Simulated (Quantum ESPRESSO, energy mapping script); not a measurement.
# CrBr2: exchange couplings from total energies (strain in the xy plane +2 %)

Aim: the exchange couplings of CrBr2 from the energies of a few collinear orders, and the ordering temperature that they give.

Method: PBE with U = 3.5 eV on Cr d, ortho-atomic projectors; plane waves, U on orthogonalised atomic orbitals unless named otherwise, collinear spin, no spin–orbit coupling, in Quantum ESPRESSO 7.5.

## (1) Starting point

Symmetry: C2/m, No. 12, monoclinic system. Conventional cell: a = 7.639 Å, b = 3.735 Å, c = 6.508 Å, α = 90.00°, β = 96.54°, γ = 90.00°. Cr has 6 Br at 2.58 to 3.25 Å nearest. Br has 3 Cr at 2.58 to 3.25 Å nearest. Farther neighbours and most contacts between anions are not listed.

The cell comes from a database of computed structures, and need not be the one that the compound takes in experiment.

This cell differs from the given one by: strain in the xy plane +2 %. Atoms follow the cell and are not relaxed.

The U corrects the self-interaction that lets semilocal functionals spread d and f electrons too far. Its value here is typed, not computed. These runs use Quantum ESPRESSO.

## (2) Parallel start in cell A (6 atoms)

The parallel order is the zero of energy for this cell and mesh.

The potential files are GBRV's for PBE; pw.x takes the functional from them.

The input, pw.in:

```
&control
  calculation = 'scf'
  prefix = 'pw'
  outdir = './tmp/'
  pseudo_dir = './pseudo/'
  verbosity = 'low'
/
&system
  ibrav = 0
  nat = 6
  ntyp = 2
  ecutwfc = 45
  ecutrho = 360
  nbnd = 44
  occupations = 'smearing'
  smearing = 'fd'
  degauss = 0.00367493
  nspin = 2
  starting_magnetization(1) = 0.2143
/
&electrons
  conv_thr = 1.5e-08
  electron_maxstep = 120
  mixing_beta = 0.3
  mixing_mode = 'plain'
/
ATOMIC_SPECIES
  Cr 51.9961 Cr.upf
  Br 79.9040 Br.upf
CELL_PARAMETERS angstrom
  3.81956238 -1.86767610 0.00000000
  0.74138394 0.00000000 -6.46594600
  3.81956238 5.60302830 0.00000000
ATOMIC_POSITIONS crystal
  Cr 0.00000000 0.00000000 0.00000000
  Cr 0.50000000 0.00000000 0.50000000
  Br 0.96866100 0.76677200 0.32288700
  Br 0.46866100 0.76677200 0.82288700
  Br 0.53133900 0.23322800 0.17711300
  Br 0.03133900 0.23322800 0.67711300
K_POINTS automatic
  5 4 3 0 0 0
HUBBARD {ortho-atomic}
U Cr-3d 3.5
```

Launch:

```console
OMP_NUM_THREADS=1 mpirun -n 4 pw.x -nk 4 -in pw.in > pw.out
```

Log:

```text
Program PWSCF v.7.5 starts
[...]
unit-cell volume          =    1245.0989 (a.u.)^3
     number of atoms/cell      =            6
[...]
number of electrons       =        56.00
     number of Kohn-Sham states=           44
     kinetic-energy cutoff     =      45.0000  Ry
     charge density cutoff     =     360.0000  Ry
     scf convergence threshold =      1.5E-08
[...]
Exchange-correlation=  SLA  PW   PBX  PBC
[...]
Hubbard projectors: ortho-atomic
     Hubbard parameters of DFT+U (Dudarev formulation) in eV:
[...]
atomic species   magnetization
[...]
2 Sym. Ops., with inversion, found
[...]
number of k points=    31  Fermi-Dirac smearing, width (Ry)=  0.0037
[...]
Number of occupied Hubbard levels =    6.8000
     Atomic wfc used for Hubbard projectors are orthogonalized
[...]
iteration #  1     ecut=    45.00 Ry     beta= 0.30
[...]
Number of occupied Hubbard levels =    8.8374
[...]
total energy              =    -538.44451457 Ry
     estimated scf accuracy    <       0.32245702 Ry
     total magnetization       =     8.00 Bohr mag/cell
     absolute magnetization    =     8.56 Bohr mag/cell
     iteration #  2     ecut=    45.00 Ry     beta= 0.30
[...]
total energy              =    -538.50354876 Ry
     estimated scf accuracy    <       0.07618333 Ry
     total magnetization       =     8.00 Bohr mag/cell
     absolute magnetization    =     8.43 Bohr mag/cell
     iteration #  3     ecut=    45.00 Ry     beta= 0.30
[...]
total energy              =    -538.52453186 Ry
     estimated scf accuracy    <       0.02168658 Ry
     total magnetization       =     8.00 Bohr mag/cell
     absolute magnetization    =     8.53 Bohr mag/cell
     iteration #  4     ecut=    45.00 Ry     beta= 0.30
[...]
total energy              =    -538.53106054 Ry
     estimated scf accuracy    <       0.00633839 Ry
     total magnetization       =     8.00 Bohr mag/cell
     absolute magnetization    =     8.52 Bohr mag/cell
     iteration #  5     ecut=    45.00 Ry     beta= 0.30
[...]
total energy              =    -538.53155374 Ry
     estimated scf accuracy    <       0.00087579 Ry
     total magnetization       =     8.00 Bohr mag/cell
     absolute magnetization    =     8.56 Bohr mag/cell
     iteration #  6     ecut=    45.00 Ry     beta= 0.30
[...]
total energy              =    -538.53173042 Ry
     estimated scf accuracy    <       0.00006943 Ry
     total magnetization       =     8.00 Bohr mag/cell
     absolute magnetization    =     8.58 Bohr mag/cell
     iteration #  7     ecut=    45.00 Ry     beta= 0.30
[...]
total energy              =    -538.53175094 Ry
     estimated scf accuracy    <       0.00001158 Ry
     total magnetization       =     8.00 Bohr mag/cell
     absolute magnetization    =     8.58 Bohr mag/cell
     iteration #  8     ecut=    45.00 Ry     beta= 0.30
[...]
total energy              =    -538.53175720 Ry
     estimated scf accuracy    <       0.00000255 Ry
     total magnetization       =     8.00 Bohr mag/cell
     absolute magnetization    =     8.58 Bohr mag/cell
     iteration #  9     ecut=    45.00 Ry     beta= 0.30
[...]
total energy              =    -538.53175897 Ry
     estimated scf accuracy    <       0.00000114 Ry
     total magnetization       =     8.00 Bohr mag/cell
     absolute magnetization    =     8.58 Bohr mag/cell
     iteration # 10     ecut=    45.00 Ry     beta= 0.30
[...]
total energy              =    -538.53175982 Ry
     estimated scf accuracy    <       0.00000025 Ry
     total magnetization       =     8.00 Bohr mag/cell
     absolute magnetization    =     8.58 Bohr mag/cell
     iteration # 11     ecut=    45.00 Ry     beta= 0.30
[...]
total energy              =    -538.53176023 Ry
     estimated scf accuracy    <       0.00000009 Ry
     total magnetization       =     8.00 Bohr mag/cell
     absolute magnetization    =     8.58 Bohr mag/cell
     iteration # 12     ecut=    45.00 Ry     beta= 0.30
[...]
total energy              =    -538.53176034 Ry
     estimated scf accuracy    <       0.00000007 Ry
     total magnetization       =     8.00 Bohr mag/cell
     absolute magnetization    =     8.58 Bohr mag/cell
     iteration # 13     ecut=    45.00 Ry     beta= 0.30
[...]
Magnetic moment per site  (integrated on atomic sphere of radius R)
     atom   1 (R=0.250)  charge= 12.1011  magn=  3.6351
     atom   2 (R=0.250)  charge= 12.1011  magn=  3.6351
     atom   3 (R=0.250)  charge=  4.9443  magn= -0.0445
     atom   4 (R=0.250)  charge=  4.9443  magn= -0.0445
     atom   5 (R=0.250)  charge=  4.9443  magn= -0.0445
     atom   6 (R=0.250)  charge=  4.9443  magn= -0.0445
[...]
-0.003  0.024 -0.000  0.008  0.000
       0.000 -0.000  0.093 -0.000 -0.049
       0.002  0.008 -0.000  0.026  0.000
      -0.000  0.000 -0.049  0.000  0.046
     Number of occupied Hubbard levels =    8.8404
 ------ SPIN UP ------------
          k = 0.0000 0.0000 0.0000 (  6347 PWs)   bands (ev):
   -68.7428 -68.7425 -40.2326 -40.2287 -40.2276 -40.2241 -39.8738 -39.8737
   -11.3540 -10.8333 -10.7885 -10.6708  -1.3620  -1.2855  -0.0919  -0.0369
     0.0754   0.3412   0.6850   0.8355   0.9553   1.1865   1.2933   1.3181
     1.3782   1.6471   1.7110   1.9042   1.9855   2.1250   3.0162   3.0495
     5.4869   5.5102   6.6318   8.0265   8.1948   8.4836  10.4398  10.5720
    11.1792  12.5287  12.7949  12.8379
          k = 0.0928 0.1897 0.0106 (  6352 PWs)   bands (ev):
   -68.7427 -68.7425 -40.2305 -40.2284 -40.2279 -40.2262 -39.8738 -39.8737
   -11.2375 -10.9819 -10.7549 -10.6921  -1.0248  -0.8564  -0.3259   0.0351
     0.0535   0.2535   0.3516   0.4655   0.7407   0.9262   1.2701   1.4785
     1.4916   1.6588   1.7319   1.9621   2.0499   2.3287   2.8387   2.9403
     5.2982   5.3747   7.6227   8.5676   8.6557   8.6742  10.5042  10.8445
    11.2038  11.5078  12.3056  12.4961
          k = 0.0000 0.0000-0.1644 (  6364 PWs)   bands (ev):
[...]
11.6862  11.7819  12.1563  12.6673
          k = 0.0928 0.1897-0.1538 (  6356 PWs)   bands (ev):
[...]
11.2903  11.5014  12.1461  12.1590
          k =-0.0928-0.1897-0.1750 (  6354 PWs)   bands (ev):
[...]
11.2645  11.7051  12.2570  12.3304
          k = 0.0000 0.0000 0.3288 (  6366 PWs)   bands (ev):
[...]
11.3722  11.8085  12.5120  12.5144
          k = 0.0928 0.1897 0.3394 (  6365 PWs)   bands (ev):
[...]
11.3288  11.7179  11.9466  12.2081
          k = 0.1670-0.1138 0.0191 (  6348 PWs)   bands (ev):
[...]
11.3577  11.8239  12.4595  12.4704
          k = 0.2597 0.0759 0.0298 (  6336 PWs)   bands (ev):
[...]
10.9745  11.3655  11.6721  12.1613
          k = 0.0742-0.3035 0.0085 (  6352 PWs)   bands (ev):
[...]
11.4011  11.7525  11.9751  12.1544
          k = 0.1670-0.1138-0.1452 (  6345 PWs)   bands (ev):
[...]
k = 0.2597 0.0759-0.1346 (  6338 PWs)   bands (ev):
[...]
k = 0.0742-0.3035-0.1559 (  6341 PWs)   bands (ev):
[...]
k = 0.1670-0.1138 0.3479 (  6356 PWs)   bands (ev):
[...]
[... cut ...]
[...]
k = 0.0928 0.1897-0.1538 (  6356 PWs)   bands (ev):
[...]
k =-0.0928-0.1897-0.1750 (  6354 PWs)   bands (ev):
[...]
k = 0.0000 0.0000 0.3288 (  6366 PWs)   bands (ev):
[...]
k = 0.0928 0.1897 0.3394 (  6365 PWs)   bands (ev):
[...]
k = 0.1670-0.1138 0.0191 (  6348 PWs)   bands (ev):
[...]
k = 0.2597 0.0759 0.0298 (  6336 PWs)   bands (ev):
[...]
k = 0.0742-0.3035 0.0085 (  6352 PWs)   bands (ev):
[...]
k = 0.1670-0.1138-0.1452 (  6345 PWs)   bands (ev):
[...]
k = 0.2597 0.0759-0.1346 (  6338 PWs)   bands (ev):
[...]
k = 0.0742-0.3035-0.1559 (  6341 PWs)   bands (ev):
[...]
k = 0.1670-0.1138 0.3479 (  6356 PWs)   bands (ev):
[...]
k = 0.2597 0.0759 0.3586 (  6363 PWs)   bands (ev):
[...]
k = 0.0742-0.3035 0.3373 (  6353 PWs)   bands (ev):
[...]
k = 0.1670-0.1138 0.1835 (  6350 PWs)   bands (ev):
[...]
k = 0.2597 0.0759 0.1942 (  6356 PWs)   bands (ev):
[...]
k = 0.0742-0.3035 0.1729 (  6362 PWs)   bands (ev):
[...]
k = 0.3339-0.2276 0.0383 (  6341 PWs)   bands (ev):
[...]
k = 0.3339-0.2276-0.1261 (  6347 PWs)   bands (ev):
[...]
k = 0.4267-0.0379-0.1155 (  6329 PWs)   bands (ev):
[...]
k = 0.2412-0.4174-0.1367 (  6327 PWs)   bands (ev):
[...]
k = 0.4267-0.0379 0.3777 (  6337 PWs)   bands (ev):
[...]
12.1745  12.1893  12.5772  12.9557
          k = 0.2412-0.4174 0.3564 (  6334 PWs)   bands (ev):
[...]
12.2319  12.4242  12.4962  12.9175
          k = 0.3339-0.2276 0.2027 (  6356 PWs)   bands (ev):
[...]
11.5747  12.5398  12.7531  12.7973
          k = 0.4267-0.0379 0.2133 (  6341 PWs)   bands (ev):
[...]
11.8845  12.0481  12.5726  12.8383
          k = 0.2412-0.4174 0.1920 (  6335 PWs)   bands (ev):
   -64.7526 -64.7524 -36.5598 -36.5525 -36.5513 -36.5497 -35.4079 -35.4066
   -10.9943 -10.9283 -10.8565 -10.7476  -0.5665  -0.4552   0.0164   0.0823
     0.5305   0.9631   1.0270   1.0998   1.3734   1.3924   1.4239   1.7649
     7.3712   7.5818   7.6481   7.7423   8.1188   8.2402   8.4929   8.5461
     8.5542   8.8302   9.3717   9.6059   9.6210  10.2199  11.5964  11.8022
    11.8761  12.4145  12.5473  12.7468
     the Fermi energy is     4.0606 ev
!    total energy              =    -538.53176051 Ry
     estimated scf accuracy    <          5.7E-09 Ry
     smearing contrib. (-TS)   =      -0.00000000 Ry
     internal energy E=F+TS    =    -538.53176051 Ry
     The total energy is F=E-TS. E is the sum of the following terms:
     one-electron contribution =    -349.28338759 Ry
     hartree contribution      =     188.74802522 Ry
     xc contribution           =    -149.82913861 Ry
     ewald contribution        =    -228.28155903 Ry
     Hubbard energy            =       0.11429950 Ry
     total magnetization       =     8.00 Bohr mag/cell
     absolute magnetization    =     8.58 Bohr mag/cell
     convergence has been achieved in  13 iterations
=------------------------------------------------------------------------------=
   JOB DONE.
=------------------------------------------------------------------------------=
```

Run time: 2.4 min. Hardware: 4 MPI ranks of Arm Neoverse V1, shared host; peak memory 1.3 GiB.

Spin moment in the sphere by atom:

```csv
atom,spin moment in the sphere (μB)
Cr1,3.64
Cr2,3.64
Br3,-0.04
Br4,-0.04
Br5,-0.04
Br6,-0.04
```

The run ends ferromagnetic.

## (3) Run 2 (compensated +−; cell A, 6 atoms)

This order reverses 2 of the 2 neighbours at 3.73 Å, 2 of the 4 neighbours at 4.25 Å and 0 of the 2 neighbours at 6.51 Å, counted for an average magnetic atom.

pw.in: that of step 2 with these lines changed.

```diff
@@ -10,6 +10,6 @@
   nat = 6
-  ntyp = 2
+  ntyp = 3
   ecutwfc = 45
   ecutrho = 360
-  nbnd = 44
+  nbnd = 40
   occupations = 'smearing'
@@ -19,2 +19,3 @@
   starting_magnetization(1) = 0.2143
+  starting_magnetization(2) = -0.2143
 /
@@ -27,3 +28,4 @@
 ATOMIC_SPECIES
-  Cr 51.9961 Cr.upf
+  Cr1 51.9961 Cr.upf
+  Cr2 51.9961 Cr.upf
   Br 79.9040 Br.upf
@@ -34,4 +36,4 @@
 ATOMIC_POSITIONS crystal
-  Cr 0.00000000 0.00000000 0.00000000
-  Cr 0.50000000 0.00000000 0.50000000
+  Cr1 0.00000000 0.00000000 0.00000000
+  Cr2 0.50000000 0.00000000 0.50000000
   Br 0.96866100 0.76677200 0.32288700
@@ -43,2 +45,3 @@
 HUBBARD {ortho-atomic}
-U Cr-3d 3.5
+U Cr1-3d 3.5
+U Cr2-3d 3.5
```

Log:

```text
[banner, memory and clock lines left out]
Program PWSCF v.7.5 starts
[...]
unit-cell volume          =    1245.0989 (a.u.)^3
     number of atoms/cell      =            6
[...]
number of electrons       =        56.00
     number of Kohn-Sham states=           40
     kinetic-energy cutoff     =      45.0000  Ry
     charge density cutoff     =     360.0000  Ry
     scf convergence threshold =      1.5E-08
[...]
Exchange-correlation=  SLA  PW   PBX  PBC
[...]
Hubbard projectors: ortho-atomic
     Hubbard parameters of DFT+U (Dudarev formulation) in eV:
[...]
atomic species   magnetization
[...]
2 Sym. Ops., with inversion, found
[...]
number of k points=    31  Fermi-Dirac smearing, width (Ry)=  0.0037
[...]
Number of occupied Hubbard levels =    6.8000
     Atomic wfc used for Hubbard projectors are orthogonalized
[...]
iteration #  1     ecut=    45.00 Ry     beta= 0.30
[...]
Number of occupied Hubbard levels =    8.8544
[...]
total energy              =    -538.44760356 Ry
     estimated scf accuracy    <       0.31697254 Ry
     total magnetization       =    -0.00 Bohr mag/cell
     absolute magnetization    =     8.44 Bohr mag/cell
     iteration #  2     ecut=    45.00 Ry     beta= 0.30
[...]
total energy              =    -538.50235794 Ry
     estimated scf accuracy    <       0.07794963 Ry
     total magnetization       =     0.00 Bohr mag/cell
     absolute magnetization    =     8.34 Bohr mag/cell
     iteration #  3     ecut=    45.00 Ry     beta= 0.30
[...]
total energy              =    -538.52258506 Ry
     estimated scf accuracy    <       0.02173992 Ry
     total magnetization       =    -0.00 Bohr mag/cell
     absolute magnetization    =     8.46 Bohr mag/cell
[...]
total energy              =    -538.53160007 Ry
[...]
iteration # 12     ecut=    45.00 Ry     beta= 0.30
[...]
total energy              =    -538.53160021 Ry
     estimated scf accuracy    <       0.00000006 Ry
     total magnetization       =     0.00 Bohr mag/cell
     absolute magnetization    =     8.50 Bohr mag/cell
     iteration # 13     ecut=    45.00 Ry     beta= 0.30
[...]
Magnetic moment per site  (integrated on atomic sphere of radius R)
     atom   1 (R=0.250)  charge= 12.1003  magn=  3.6230
     atom   2 (R=0.250)  charge= 12.1003  magn= -3.6230
[...]
-11.3517 -10.8539 -10.8095 -10.6871  -1.1144  -0.9943  -0.0535   0.1995
     0.3689   0.5626   0.8017   1.2264   1.3476   1.4013   1.5445   1.8967
[...]
k = 0.0928 0.1897 0.0106 (  6352 PWs)   bands (ev):
[...]
k = 0.0000 0.0000-0.1644 (  6364 PWs)   bands (ev):
[...]
k = 0.0928 0.1897-0.1538 (  6356 PWs)   bands (ev):
[...]
k =-0.0928-0.1897-0.1750 (  6354 PWs)   bands (ev):
[...]
k = 0.0000 0.0000 0.3288 (  6366 PWs)   bands (ev):
[...]
k = 0.1670-0.1138 0.0191 (  6348 PWs)   bands (ev):
[...]
k = 0.0742-0.3035 0.0085 (  6352 PWs)   bands (ev):
[...]
k = 0.1670-0.1138-0.1452 (  6345 PWs)   bands (ev):
[...]
k = 0.2597 0.0759-0.1346 (  6338 PWs)   bands (ev):
[...]
k = 0.0742-0.3035-0.1559 (  6341 PWs)   bands (ev):
[...]
k = 0.1670-0.1138 0.3479 (  6356 PWs)   bands (ev):
[...]
[... cut ...]
[...]
------ SPIN DOWN ----------
[...]
k = 0.0000 0.0000-0.1644 (  6364 PWs)   bands (ev):
[...]
k = 0.0928 0.1897-0.1538 (  6356 PWs)   bands (ev):
[...]
k =-0.0928-0.1897-0.1750 (  6354 PWs)   bands (ev):
[...]
k = 0.1670-0.1138-0.1452 (  6345 PWs)   bands (ev):
[...]
k = 0.2597 0.0759-0.1346 (  6338 PWs)   bands (ev):
[...]
k = 0.0742-0.3035-0.1559 (  6341 PWs)   bands (ev):
[...]
k = 0.2597 0.0759 0.3586 (  6363 PWs)   bands (ev):
[...]
k = 0.2597 0.0759 0.1942 (  6356 PWs)   bands (ev):
[...]
k = 0.3339-0.2276-0.1261 (  6347 PWs)   bands (ev):
[...]
k = 0.4267-0.0379-0.1155 (  6329 PWs)   bands (ev):
[...]
k = 0.2412-0.4174-0.1367 (  6327 PWs)   bands (ev):
[...]
k = 0.4267-0.0379 0.2133 (  6341 PWs)   bands (ev):
[...]
k = 0.2412-0.4174 0.1920 (  6335 PWs)   bands (ev):
[...]
1.7309   1.8502   2.0768   2.7321   5.2608   7.5977   7.6517   8.0242
     8.3011   8.5567   8.7999   8.9708   9.4881   9.8817  11.4140  11.4748
     the Fermi energy is     3.9893 ev
!    total energy              =    -538.53160040 Ry
     estimated scf accuracy    <       0.00000001 Ry
     smearing contrib. (-TS)   =      -0.00000000 Ry
     internal energy E=F+TS    =    -538.53160040 Ry
     The total energy is F=E-TS. E is the sum of the following terms:
     one-electron contribution =    -349.27190422 Ry
     hartree contribution      =     188.73177897 Ry
     xc contribution           =    -149.82518844 Ry
     ewald contribution        =    -228.28155903 Ry
     Hubbard energy            =       0.11527231 Ry
     total magnetization       =     0.00 Bohr mag/cell
     absolute magnetization    =     8.50 Bohr mag/cell
     convergence has been achieved in  13 iterations
```

The job ended after 2.3 min (4 MPI ranks; peak memory 1.3 GiB).

Spin moment in the sphere by atom:

```csv
atom,spin moment in the sphere (μB)
Cr1,3.62
Cr2,-3.62
Br3,-0.01
Br4,0.01
Br5,0.01
Br6,-0.01
```

The run ends antiferromagnetic, 1.09 meV a magnetic atom above the parallel order of its cell, a difference that unlike orbital or electronic states can set, not exchange alone.

## (4) Order 3: parallel, cell B of 6 atoms

A new cell needs its own zero of energy.

This run holds the same structure in another cell (a 4.252 → 3.735 Å, b 6.508 → 7.401 Å, c 6.781 → 7.639 Å, α 86.3 → 114.6°, β 81.8 → 90.0°, γ 84.1 → 104.6°).

The input, pw.in:

```
&control
  calculation = 'scf'
  prefix = 'pw'
  outdir = './tmp/'
  pseudo_dir = './pseudo/'
  verbosity = 'low'
/
&system
  ibrav = 0
  nat = 6
  ntyp = 2
  ecutwfc = 45
  ecutrho = 360
  nbnd = 44
  occupations = 'smearing'
  smearing = 'fd'
  degauss = 0.00367493
  nspin = 2
  starting_magnetization(1) = 0.2143
/
&electrons
  conv_thr = 1.5e-08
  electron_maxstep = 120
  mixing_beta = 0.3
  mixing_mode = 'plain'
/
ATOMIC_SPECIES
  Cr 51.9961 Cr.upf
  Br 79.9040 Br.upf
CELL_PARAMETERS angstrom
  0.00000000 -3.73535220 0.00000000
  -3.07817844 1.86767610 -6.46594600
  7.63912476 0.00000000 0.00000000
ATOMIC_POSITIONS crystal
  Cr 0.00000000 0.00000000 0.00000000
  Cr 0.50000000 0.00000000 0.50000000
  Br 0.88338600 0.76677200 0.52916000
  Br 0.38338600 0.76677200 0.02916000
  Br 0.61661400 0.23322800 0.97084000
  Br 0.11661400 0.23322800 0.47084000
K_POINTS automatic
  6 6 3 0 0 0
HUBBARD {ortho-atomic}
U Cr-3d 3.5
```

Log:

```text
[banner, memory and clock lines left out]
Program PWSCF v.7.5 starts
[...]
unit-cell volume          =    1245.0989 (a.u.)^3
     number of atoms/cell      =            6
[...]
number of electrons       =        56.00
     number of Kohn-Sham states=           44
     kinetic-energy cutoff     =      45.0000  Ry
     charge density cutoff     =     360.0000  Ry
[...]
The total energy is F=E-TS. E is the sum of the following terms:
     one-electron contribution =    -349.28323618 Ry
     hartree contribution      =     188.74793628 Ry
     xc contribution           =    -149.82917524 Ry
     ewald contribution        =    -228.28155903 Ry
     Hubbard energy            =       0.11429120 Ry
     total magnetization       =     8.00 Bohr mag/cell
     absolute magnetization    =     8.58 Bohr mag/cell
     convergence has been achieved in  13 iterations
[key lines of the parts left out:]
!    total energy              =    -538.53174297 Ry
the Fermi energy is     4.0809 ev
```

It took 2.2 min on 4 MPI ranks; peak memory 1.4 GiB; 8.8 min of CPU time.

The run ends ferromagnetic. For each magnetic atom its energy differs from the parallel run of the first cell by 0.12 meV, an error that one common reference would have brought in.

[end of part 1 of 2]

[Logs and program files are shortened in this print: banners, set-up blocks, solver, clock and traceback lines can be left out without a mark of their own.]

[Logs are printed without paths, hosts, clocks, repeated set-up lines and the standing remarks that a program may print on its own settings, such as how far it seeks lower states.]

[Hosts, paths, dates, database ids (printed as entryN), source tags and the programs' standing remarks are cut or masked in the printed files.]

[Where a cell is said to come from a database of computed structures, the database is the Materials Project.]
